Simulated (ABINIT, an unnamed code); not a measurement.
# CaO (Fm-3m): G0W0 with ABINIT, start to end, part 3 of 3

How does a plane-wave GW calculation on CaO (Fm-3m) run from the first input to the gap?

ABINIT 10.8.3.22 (patched build); PBE and many-body steps on it, plane waves. Known limits of the many-body steps: not at the basis limit; coarse k mesh.

So far. Step 4 (Empty states on the mesh, 4×4×4 mesh, 37 bands): On this mesh the gap is 3.662 eV. Step 5 (Screening, 4×4×4 mesh, 33 bands, screening to 119.7 eV): Local fields lower ε∞ by 8 %. On a Γ-centred mesh this coarse the value itself is usually too large, while a short band sum pulls it down.

### 6. Self-energy, 4×4×4 mesh, 33 bands, screening to 119.7 eV

The self-energy is evaluated for the states that the input lists, and the levels follow from it, in one-shot runs by the linearised quasiparticle equation.

This step: G0W0 on PBE, plane waves, norm-conserving pseudopotentials.

Input file run.abi:

```
acell 3*1.0 Angstrom
rprim 
  -0.000000000000 2.403555696000 2.403555696000
  2.403555696000 -0.000000000000 2.403555696000
  2.403555696000 2.403555696000 -0.000000000000
ntypat 2
znucl 20 8
natom 2
typat 1 2
xred 
  0.000000000000 0.000000000000 0.000000000000
  0.500000000000 0.500000000000 0.500000000000
pp_dirpath "pseudos"
pseudos "Ca.upf, O.upf"
ecut 36
ngkpt 4 4 4
nshiftk 1
shiftk 0 0 0
kptopt 1
chksymbreak 0
istwfk *1
occopt 1
irdwfk 1
optdriver 4
nband 33
gwcalctyp 0
ecutsigx 36
symsigma 1
nkptgw 2
kptgw 
  0.0000000000 0.0000000000 0.0000000000
  0.5000000000 0.5000000000 0.0000000000
bdgw 
  6 12
  7 10
ecuteps 4.4
irdscr 1
ppmodel 1
indata_prefix "in"
outdata_prefix "out"
tmpdata_prefix "tmp"
```

Command:

```bash
abinit run.abi > log
```

Numbers of over 12 decimals in the logs are rounded to 6 here.

The log of the run:

```text
.Version 10.8.3.22 of ABINIT. v10.8.2 released Aug 2026.

 Symmetries : space group Fm -3 m (#225); Bravais cF (face-center cubic)
[... echo of the input left out ...]
== DATASET  1 ==================================================================
-   mpi_nproc: 1, omp_nthreads: -1 (-1 if OMP is not activated)

--- !DatasetInfo
iteration_state: {dtset: 1, }
dimensions: {natom: 2, nkpt: 8, mband: 33, nsppol: 1, nspinor: 1, nspden: 1, mpw: 1964, }
cutoff_energies: {ecut:  36.0, pawecutdg:  -1.0, }
electrons: {nelect:   1.60000000E+01, charge:   0.00000000E+00, occopt:   1.00000000E+00, tsmear:   1.00000000E-02, }

 SIGMA: Calculation of the GW corrections

 Based on a program developped by R.W. Godby, V. Olevano, G. Onida, and L. Reining.
 Incorporated in ABINIT by V. Olevano, G.-M. Rignanese, and M. Torrent.
.Using double precision arithmetic ; gwpc =  8

[... cell and pseudopotentials left out ...]
--------------------------------------------------------------------------------

 ==== K-mesh for the wavefunctions ====
 Number of points in the irreducible wedge :     8
[... list of points left out ...]
 Together with 48 symmetry operations and time-reversal symmetry
 yields    64 points in the full Brillouin Zone.

 ==== Q-mesh for screening function ====
 Number of points in the irreducible wedge :     8
[... list of points left out ...]
 Together with 48 symmetry operations and time-reversal symmetry
 yields    64 points in the full Brillouin Zone.

 vcoul_init : cutoff-mode = AUXILIARY_FUNCTION
 q-points for optical limit:   1
     1)      0.000010    0.000020    0.000030
 setmesh: FFT mesh size selected  =    36x   36x   36
          total number of points  =        46656

 Number of electrons calculated from density =   16.0000; Expected =   16.0000
 average of density, n =  0.085375
 r_s =    1.4088
 omega_plasma =   28.1852 [eV]

 === KS Band Gaps ===
  >>>> For spin  1
   Minimum direct gap =   4.0354 [eV], located at k-point      :   0.5000  0.5000  0.0000
   Fundamental gap    =   3.6617 [eV], Top of valence bands at :   0.0000  0.0000  0.0000
                                       Bottom of conduction at :   0.5000  0.5000  0.0000
 SIGMA fundamental parameters:
 PLASMON POLE MODEL  1
 number of plane-waves for SigmaX                 1917
 number of plane-waves for SigmaC and W             65
 number of plane-waves for wavefunctions          1917
 number of bands                                    33
 number of independent spin polarizations            1
 number of spinorial components                      1
 number of k-points in IBZ                           8
 number of q-points in IBZ                           8
 number of symmetry operations                      48
 number of k-points in BZ                           64
 number of q-points in BZ                           64
 number of frequencies for dSigma/dE                 9
 frequency step for dSigma/dE [eV]                0.25
 number of omega for Sigma on real axis              0
 max omega for Sigma on real axis  [eV]           0.00
 zcut for avoiding poles [eV]                     0.10

 EPSILON^-1 parameters (SCR file):
 dimension of the eps^-1 matrix on file             65
 dimension of the eps^-1 matrix used                65
 number of plane-waves for wavefunctions          1917
 number of bands                                    33
 number of q-points in IBZ                           8
 number of frequencies                               2
 number of real frequencies                          1
 number of imag frequencies                          1

 matrix elements of self-energy operator (all in [eV])

 Perturbative Calculation

--- !SelfEnergy_ee
iteration_state: {dtset: 1, }
kpoint     : [   0.000,    0.000,    0.000, ]
spin       : 1
KS_gap     :    4.745
QP_gap     :    6.041
Delta_QP_KS:    1.296
data: !SigmaeeData |
     Band     E0 <VxcDFT>   SigX SigC(E0)      Z dSigC/dE  Sig(E)    E-E0       E
        6   5.095 -19.399 -24.614   4.660   0.794  -0.260 -19.840  -0.441   4.654
        7   5.095 -19.399 -24.614   4.660   0.794  -0.260 -19.840  -0.441   4.654
        8   5.095 -19.399 -24.614   4.660   0.794  -0.260 -19.840  -0.441   4.654
        9   9.840 -10.909  -6.359  -3.543   0.849  -0.178 -10.055   0.855  10.695
       10  11.332 -13.905  -6.986  -4.043   0.844  -0.185 -11.478   2.427  13.759
       11  11.332 -13.905  -6.986  -4.043   0.844  -0.185 -11.478   2.427  13.759
       12  11.332 -13.905  -6.986  -4.043   0.844  -0.185 -11.478   2.427  13.759

--- !SelfEnergy_ee
iteration_state: {dtset: 1, }
kpoint     : [   0.500,    0.500,    0.000, ]
spin       : 1
KS_gap     :    4.035
QP_gap     :    6.241
Delta_QP_KS:    2.206
data: !SigmaeeData |
     Band     E0 <VxcDFT>   SigX SigC(E0)      Z dSigC/dE  Sig(E)    E-E0       E
        7   4.721 -18.930 -24.281   4.635   0.794  -0.259 -19.498  -0.568   4.153
        8   4.721 -18.930 -24.281   4.635   0.794  -0.259 -19.498  -0.568   4.153
        9   8.757 -11.435  -5.853  -3.660   0.852  -0.174  -9.797   1.638  10.394
       10  13.145 -16.134  -8.827  -4.047   0.836  -0.197 -13.410   2.725  15.870

== END DATASET(S) ==============================================================
================================================================================

 -outvars: echo values of variables after computation  --------
           etotal      0.0000000000E+00
            nband          33
             nkpt           8
          spgroup         225
 [... the other variables as echoed above ...]

 Calculation completed.
```

Hardware: 1 MPI rank of Arm Neoverse V1, shared host.

This step gave:

* G0W0 gap on the points computed: 5.74 eV
* starting gap on the mesh: 3.662 eV
* k of the valence top: 0, 0, 0
* k of the conduction bottom: 0.5, 0.5, 0
* Z at the valence top: 0.794
* Z at the conduction bottom: 0.852
* least direct G0W0 gap on the computed points: 6.041 eV

The gap on the mesh goes from 3.66 eV to 5.74 eV, a correction of +2.08 eV.

Limits: finite bands, cutoff and mesh; coarse k mesh. v1 is the top filled band, c1 the lowest empty one. The levels before and after the correction (eV, zero at the valence-band top of each column):

```
           conduction bottom  valence top
Kohn-Sham               3.66         0.00
     G0W0               5.74         0.00
```

```
                       level  energy (eV)
Kohn-Sham            Γ v3-v1        0.000
Kohn-Sham               Γ c1        4.745
Kohn-Sham            Γ c2-c4        6.237
Kohn-Sham  (0.5 0.5 0) v2-v1       -0.374
Kohn-Sham     (0.5 0.5 0) c1        3.662
Kohn-Sham     (0.5 0.5 0) c2        8.050
     G0W0            Γ v3-v1        0.000
     G0W0               Γ c1        6.041
     G0W0            Γ c2-c4        9.105
     G0W0  (0.5 0.5 0) v2-v1       -0.501
     G0W0     (0.5 0.5 0) c1        5.740
     G0W0     (0.5 0.5 0) c2       11.216
```

### 8. Outcome

```json
{
  "PBE gap": "3.66 eV, indirect",
  "G0W0 gap on the mesh": "5.74 eV",
  "GW settings": "4×4×4 mesh, 33 bands, screening to 119.7 eV, Godby-Needs plasmon pole",
  "known limits": "not at the basis limit; coarse k mesh"
}
```

What this shows: G0W0 moves the gap on the mesh from 3.66 eV to 5.74 eV (+2.08 eV), with Z of 0.79 and 0.85 at the edges. Local fields lower the RPA ε∞ on this mesh from 4.02 to 3.69; a Γ-centred mesh this coarse tends to raise both, most where the direct gap is narrow, while a short band sum lowers them. Only 2 of the mesh's irreducible points were corrected, so a valley elsewhere could overtake. Bands and cutoff are finite, so the gap is not at the basis limit. The miss can reach some tenths of an eV and take either sign; the mesh is an error of its own. In the G0W0 run levels were corrected at 2 k points alone, so a gap called «on the mesh» is the least over those, and an edge elsewhere would be missed. The 4×4×4 mesh is coarse for this cell, which bears on the long-range parts of exchange and screening.

[Paths, hosts, dates, memory and timing lines, banners, echoed tables and standing remarks are left out of the program output.]

[Logs are printed without paths, hosts, clocks, repeated set-up lines and the standing remarks that a program may print on its own settings, such as how far it seeks lower states.]

[Runs of the session that timed out or met a known fault of the program may be left out.]

[Hosts, paths, dates, database ids (printed as entryN), source tags and the programs' standing remarks are cut or masked in the printed files.]

[G0W0 gaps are taken among the corrected bands and points alone; a level outside them can change the order at an edge.]

[Where the unnamed code stands beside ABINIT at settings called matched, ABINIT's density can come from a denser mesh and the files from another edition; pairs whose starting gaps differed by over 0.03 eV were left out, so agreement reads better than it is.]
